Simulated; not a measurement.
# Collinear magnetic orders of EuGa4

Wanted: the moments of EuGa4 and the energy of each order that was tried.

Program: an electronic-structure code. Level of theory: PBE with U = 6 eV on Eu f; plane-wave spin-polarised DFT, collinear, PAW, self-consistent single point; PAW set soft_1. Results are calculated unless marked as measured.

Experimental background.

“Weyl nodal ring states and Landau quantization with very large magnetoresistance in square-net magnet EuGa4” (2022, arxiv:2208.06407) reports for EuGa4, BaAl4-type tetragonal, by isothermal magnetisation (single crystal, spin-polarised phase, 2 K): moment (saturation moment per Eu, field along c above 7.4 T) 7 μB [field-induced spin-polarised phase above 7.4 T, not the zero-field antiferromagnetic …].

This is a report of a sequence of runs, with most program output left out.

The database entry behind the starting cell differs from later determinations by our own check (about 0.5 % long), so it need not match the best structure at ambient conditions.

In doubt: couplings from runs with rigid moments are approximate, which bears on exchange couplings and what follows from them.

## (1) Set-up

It takes space group I4/mmm (No. 139, tetragonal). Conventional cell: a = 4.420 Å, b = 4.420 Å, c = 10.720 Å, α = 90.00°, β = 90.00°, γ = 90.00°. Nearest to Eu lie 16 Ga at 3.38 to 3.47 Å. Ga has 8 Ga at 2.61 to 3.13 Å and 4 Eu at 3.47 Å nearest. Ga has 5 Ga at 2.57 to 2.61 Å and 4 Eu at 3.38 Å nearest. Farther neighbours are not listed.

## (2) Start 1: ferro +

The first start has every moment pointing the same way.

File input.yaml:

```yaml
crystal:
  lattice:
    - [-2.21, 2.21, 5.36]
    - [2.21, -2.21, 5.36]
    - [2.21, 2.21, -5.36]
  atoms:
    - { symbol: Eu, position: [0.0, 0.0, 0.0], spin: 7.0 }
    - { symbol: Ga, position: [0.75, 0.25, 0.5] }
    - { symbol: Ga, position: [0.25, 0.75, 0.5] }
    - { symbol: Ga, position: [0.38, 0.38, 0.0] }
    - { symbol: Ga, position: [0.62, 0.62, 0.0] }
magnetization:
  spin_polarized: true
kpoints:
  mp_grid: { grid: [10, 10, 10] }
hamiltonian:
  xc: pbe
  hubbard:
    sites: [{ species: Eu, l: f, u_eff: 6.0 }]
    projectors: ortho-atomic
  pseudopotentials: { kind: paw, paw: { folder: soft_1 } }
scf:
  occupations: { method: fermi_dirac, width: 0.05 }
  lower_state_search: "off"
checkpoint:
  write: ground.run
  compress: false
  write_wavefunctions: false
  write_every: 100000
```

The run is started by

```console
$ dft run input.yaml --threads 4 --pin off --max-ram 8192MiB --backend cpu --events-out ev --progress --plain --runs-dir out
```

Elapsed: 13 s, on 4 threads of AMD EPYC 9R14 (Zen 4), shared host; peak memory 1.2 GiB.

Site moment by atom:

```csv
atom,site moment (μB)
Eu1,6.95
Ga2,-0.01
Ga3,-0.01
Ga4,-0.01
Ga5,-0.01
```

The run ends ferromagnetic, with moments up to 6.95 μB.

## (3) Run 2 (antiferro q=(0,1/2,0) +−)

Wavevectors q are in fractions of the reciprocal vectors of the first cell as typed.

Now an order with opposed moments, at the same cutoff and smearing.

The cell is doubled to 10 atoms to hold this order.

input.yaml, the sections that differ from step 2:

```yaml
crystal:
  lattice:
    - [-2.21, 2.21, 5.36]
    - [4.42, -4.42, 10.72]
    - [2.21, 2.21, -5.36]
  atoms:
    - { symbol: Eu, position: [0.0, 0.0, 0.0], spin: 7.0 }
    - { symbol: Eu, position: [0.0, 0.5, 0.0], spin: -7.0 }
    - { symbol: Ga, position: [0.75, 0.125, 0.5] }
    - { symbol: Ga, position: [0.75, 0.625, 0.5] }
    - { symbol: Ga, position: [0.25, 0.375, 0.5] }
    - { symbol: Ga, position: [0.25, 0.875, 0.5] }
    - { symbol: Ga, position: [0.38, 0.19, 0.0] }
    - { symbol: Ga, position: [0.38, 0.69, 0.0] }
    - { symbol: Ga, position: [0.62, 0.31, 0.0] }
    - { symbol: Ga, position: [0.62, 0.81, 0.0] }
kpoints:
  mp_grid: { grid: [10, 5, 10] }
# magnetization, hamiltonian, scf, checkpoint: as in step 2
```

It took 47 s on 4 threads; peak memory 4.1 GiB; 3 min of CPU time.

Site moment by atom:

```csv
atom,site moment (μB)
Eu1,6.96
Eu2,-6.96
Ga3,0.00
Ga4,0.00
Ga5,0.00
Ga6,0.00
Ga7,0.00
Ga8,0.00
Ga9,0.00
Ga10,0.00
```

The run ends antiferromagnetic, with moments up to 6.96 μB, 0.0736 meV an atom below the first run in free energy.

## (4) Start 3: antiferro q=(1/2,1/2,1/2) +−

A self-consistent run from these starting moments shows which magnetic state they lead to.

The cell is doubled to 10 atoms to hold this order.

This run holds the same structure in another cell (a 6.205 → 12.409 Å, b 12.409 → 10.720 Å, c 6.205 → 4.420 Å, α 138.3 → 90.0°, β 138.3 → 69.1°, γ 60.5 → 30.2°).

input.yaml, the sections that differ from step 3:

```yaml
crystal:
  lattice:
    - [-4.42, 4.42, 10.72]
    - [0.0, 0.0, 10.72]
    - [0.0, 4.42, 0.0]
  atoms:
    - { symbol: Eu, position: [0.0, 0.0, 0.0], spin: 7.0 }
    - { symbol: Eu, position: [0.5, 0.0, 0.0], spin: -7.0 }
    - { symbol: Ga, position: [0.0, 0.25, 0.5] }
    - { symbol: Ga, position: [0.5, 0.25, 0.5] }
    - { symbol: Ga, position: [0.5, 0.75, 0.5] }
    - { symbol: Ga, position: [0.0, 0.75, 0.5] }
    - { symbol: Ga, position: [0.0, 0.38, 0.0] }
    - { symbol: Ga, position: [0.5, 0.38, 0.0] }
    - { symbol: Ga, position: [0.0, 0.62, 0.0] }
    - { symbol: Ga, position: [0.5, 0.62, 0.0] }
kpoints:
  mp_grid: { grid: [5, 10, 10] }
# magnetization, hamiltonian, scf, checkpoint: as in step 3
```

The job ended after 23 s (4 threads; peak memory 2.2 GiB; 90 s of CPU time).

Site moment by atom:

```csv
atom,site moment (μB)
Eu1,6.96
Eu2,-6.96
Ga3,0.00
Ga4,0.00
Ga5,0.00
Ga6,0.00
Ga7,0.00
Ga8,0.00
Ga9,0.00
Ga10,0.00
```

The run ends antiferromagnetic, with moments up to 6.96 μB, 0.665 meV an atom below the first run in free energy.

## (5) Order 4, typed as antiferro q=(0,0,1/2) +−

The cell is doubled to 10 atoms to hold this order.

This run holds the same structure in another cell (a 12.409 → 6.205 Å, b 10.720 → 6.205 Å, c 4.420 → 12.409 Å, α 90.0 → 138.3°, β 69.1 → 138.3°, γ 30.2 → 60.5°).

input.yaml, the sections that differ from step 4:

```yaml
crystal:
  lattice:
    - [-2.21, 2.21, 5.36]
    - [2.21, -2.21, 5.36]
    - [4.42, 4.42, -10.72]
  atoms:
    - { symbol: Eu, position: [0.0, 0.0, 0.0], spin: 7.0 }
    - { symbol: Eu, position: [0.0, 0.0, 0.5], spin: -7.0 }
    - { symbol: Ga, position: [0.75, 0.25, 0.25] }
    - { symbol: Ga, position: [0.75, 0.25, 0.75] }
    - { symbol: Ga, position: [0.25, 0.75, 0.25] }
    - { symbol: Ga, position: [0.25, 0.75, 0.75] }
    - { symbol: Ga, position: [0.38, 0.38, 0.0] }
    - { symbol: Ga, position: [0.38, 0.38, 0.5] }
    - { symbol: Ga, position: [0.62, 0.62, 0.0] }
    - { symbol: Ga, position: [0.62, 0.62, 0.5] }
kpoints:
  mp_grid: { grid: [10, 10, 5] }
# magnetization, hamiltonian, scf, checkpoint: as in step 4
```

Run time: 28 s. Hardware: 4 threads; peak memory 2.9 GiB; 1.8 min of CPU time.

The run ends antiferromagnetic, with moments up to 6.96 μB, 0.0990 meV an atom above the first run in free energy.

## (6) Ranking

Lowest of the starts tried; no proof of the ground state. Ranking, by row:

```csv
typed order,final state,order kept,energy over the lowest (meV an atom),energy (meV a magnetic atom),largest moment (μB),net moment (μB a cell),atoms
"antiferro q=(1/2,1/2,1/2) +-",antiferromagnetic,yes,0,0,6.962,0,10
"antiferro q=(0,1/2,0) +-",antiferromagnetic,yes,0.591,2.957,6.957,0,10
ferro +,ferromagnetic,yes,0.665,3.325,6.951,7.023,5
"antiferro q=(0,0,1/2) +-",antiferromagnetic,yes,0.764,3.82,6.956,0,10
```

## (7) Check by the couplings

Couplings from a run on the lowest state (rigid moments), for some of the shells:

```csv
pair,distance (Å),mean J (meV),range within the shell (meV)
Eu–Eu,4.42,0.244,0
Eu–Eu,6.20,0.00794,0
Eu–Eu,6.25,0.0129,0
Eu–Eu,8.81,-0.0370,0
Eu–Eu,8.84,-0.00565,0
Eu–Eu,9.88,0.0045,0
Eu–Eu,10.72,0.0155,0
```

With E = −Σ J e·e over ordered pairs, summed pair by pair out to 10.80 Å, the orders cost (meV a magnetic atom):

```csv
typed order,self-consistent,from the couplings
"antiferro q=(1/2,1/2,1/2) +-",0.0,0.0
"antiferro q=(0,1/2,0) +-",3.0,2.2
ferro +,3.3,2.1
"antiferro q=(0,0,1/2) +-",3.8,3.1
```

## (8) Outcome

- lowest state found: antiferromagnetic (typed antiferro q=(1/2,1/2,1/2) +−)
- largest site moment in that state: 6.96 μB
- net moment a cell in that state: 0 μB
- next state: antiferromagnetic, 2.96 meV a magnetic atom higher

In words: Of the runs that finished, the antiferromagnetic state from the start «antiferro q=(1/2,1/2,1/2) +−» lies lowest, with moments up to 6.96 μB, 3.0 meV a magnetic atom below the next, another antiferromagnetic state. The moments on Eu change by no more than 1 % between the orders, so they keep their size. The couplings rank the orders otherwise than the self-consistent runs; why was not tested.

Caveats: Only free energies at a smearing of 0.05 eV are compared; with states at the Fermi level the differences shift at zero width. Only the starts of this study were tried, which is no proof of the ground state: further patterns and wavevectors are not in the ranking. Computed site moments are spin alone, and a bulk measurement is set against the net moment of the parallel state; measured ones hold the orbital part as well. The cell is a database entry; whether it is the phase that this substance takes at low temperature was not checked, so the results belong to this structure alone. The program's own search for lower states was off in the run that this rests on. The 4f shell is half filled, so it carries no orbital moment to first order.

Comparison with the measured values:

| quantity | measured | PBE with U = 6 eV on Eu f |
| --- | --- | --- |
| moment (net of the parallel state, a Eu) (μB) | 7 | 7.02 (+0.3 %) |

Measured values from arxiv:2208.06407 (2022).

**Verdict.** The moment is off by +0.3 %. No cell relaxation is part of this session.

[Logs and program files are shortened in this print: banners, set-up blocks, solver, clock and traceback lines can be left out without a mark of their own.]

[Logs are printed without paths, hosts, clocks, repeated set-up lines and the standing remarks that a program may print on its own settings, such as how far it seeks lower states.]

[Hosts, paths, dates, database ids (printed as entryN), source tags and the programs' standing remarks are cut or masked in the printed files.]

[Where a cell is said to come from a database of computed structures, the database is the Materials Project.]
